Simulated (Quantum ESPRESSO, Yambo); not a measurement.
Planning a run of Yambo 5.3.0 on CdF2 (Fm-3m). The input:

```
HF_and_locXC
gw0
dyson
ppa
em1d
rim_cut
RandQpts= 1000000
RandGvec= 59 RL
EXXRLvcs= 94 Ry
VXCRLvcs= 376 Ry
Chimod= "HARTREE"
% BndsRnXp
 1 | 112 |
%
NGsBlkXp= 13 Ry
% LongDrXp
 1 | 1 | 1 |
%
% GbndRnge
 1 | 112 |
%
DysSolver= "n"
ExtendOut
PPAPntXp= 27.21138 eV
% QPkrange
 8 | 8 | 16 | 19 |
 1 | 1 | 16 | 19 |
%
QpgFull
```

```sh
OMP_NUM_THREADS=1 mpirun -n 4 yambo -F gw6.in -J gw6,gw1_W -C gw6 > gw6.log
```

The stored states that it reads are on a 4×4×4 mesh. The structure is cubic, space group Fm-3m (No. 225). Conventional cell: a = 5.388 Å, b = 5.388 Å, c = 5.388 Å, α = 90.00°, β = 90.00°, γ = 90.00°. Nearest to Cd lie 8 F at 2.33 Å. Nearest to F lie 4 Cd at 2.33 Å. Farther neighbours and most contacts between anions are not listed.

Q: How long will it take on 4 MPI ranks of Arm Neoverse V1, shared host, and how much memory?

It took 1.8 min; on shared hardware allow 54 s to 3.6 min. Peak host memory was 1.7 GiB.

The screening grows as filled bands × empty bands × pairs of k points, times the square of the screening basis for the matrix.

[Paths, hosts, dates, memory and timing lines, banners, echoed tables and standing remarks are left out of the program output.]

[Logs are printed without paths, hosts, clocks, repeated set-up lines and the standing remarks that a program may print on its own settings, such as how far it seeks lower states.]

[Runs of the session that timed out or met a known fault of the program may be left out.]

[Hosts, paths, dates, database ids (printed as entryN), source tags and the programs' standing remarks are cut or masked in the printed files.]

[This study's Quantum ESPRESSO runs used version 7.5.]
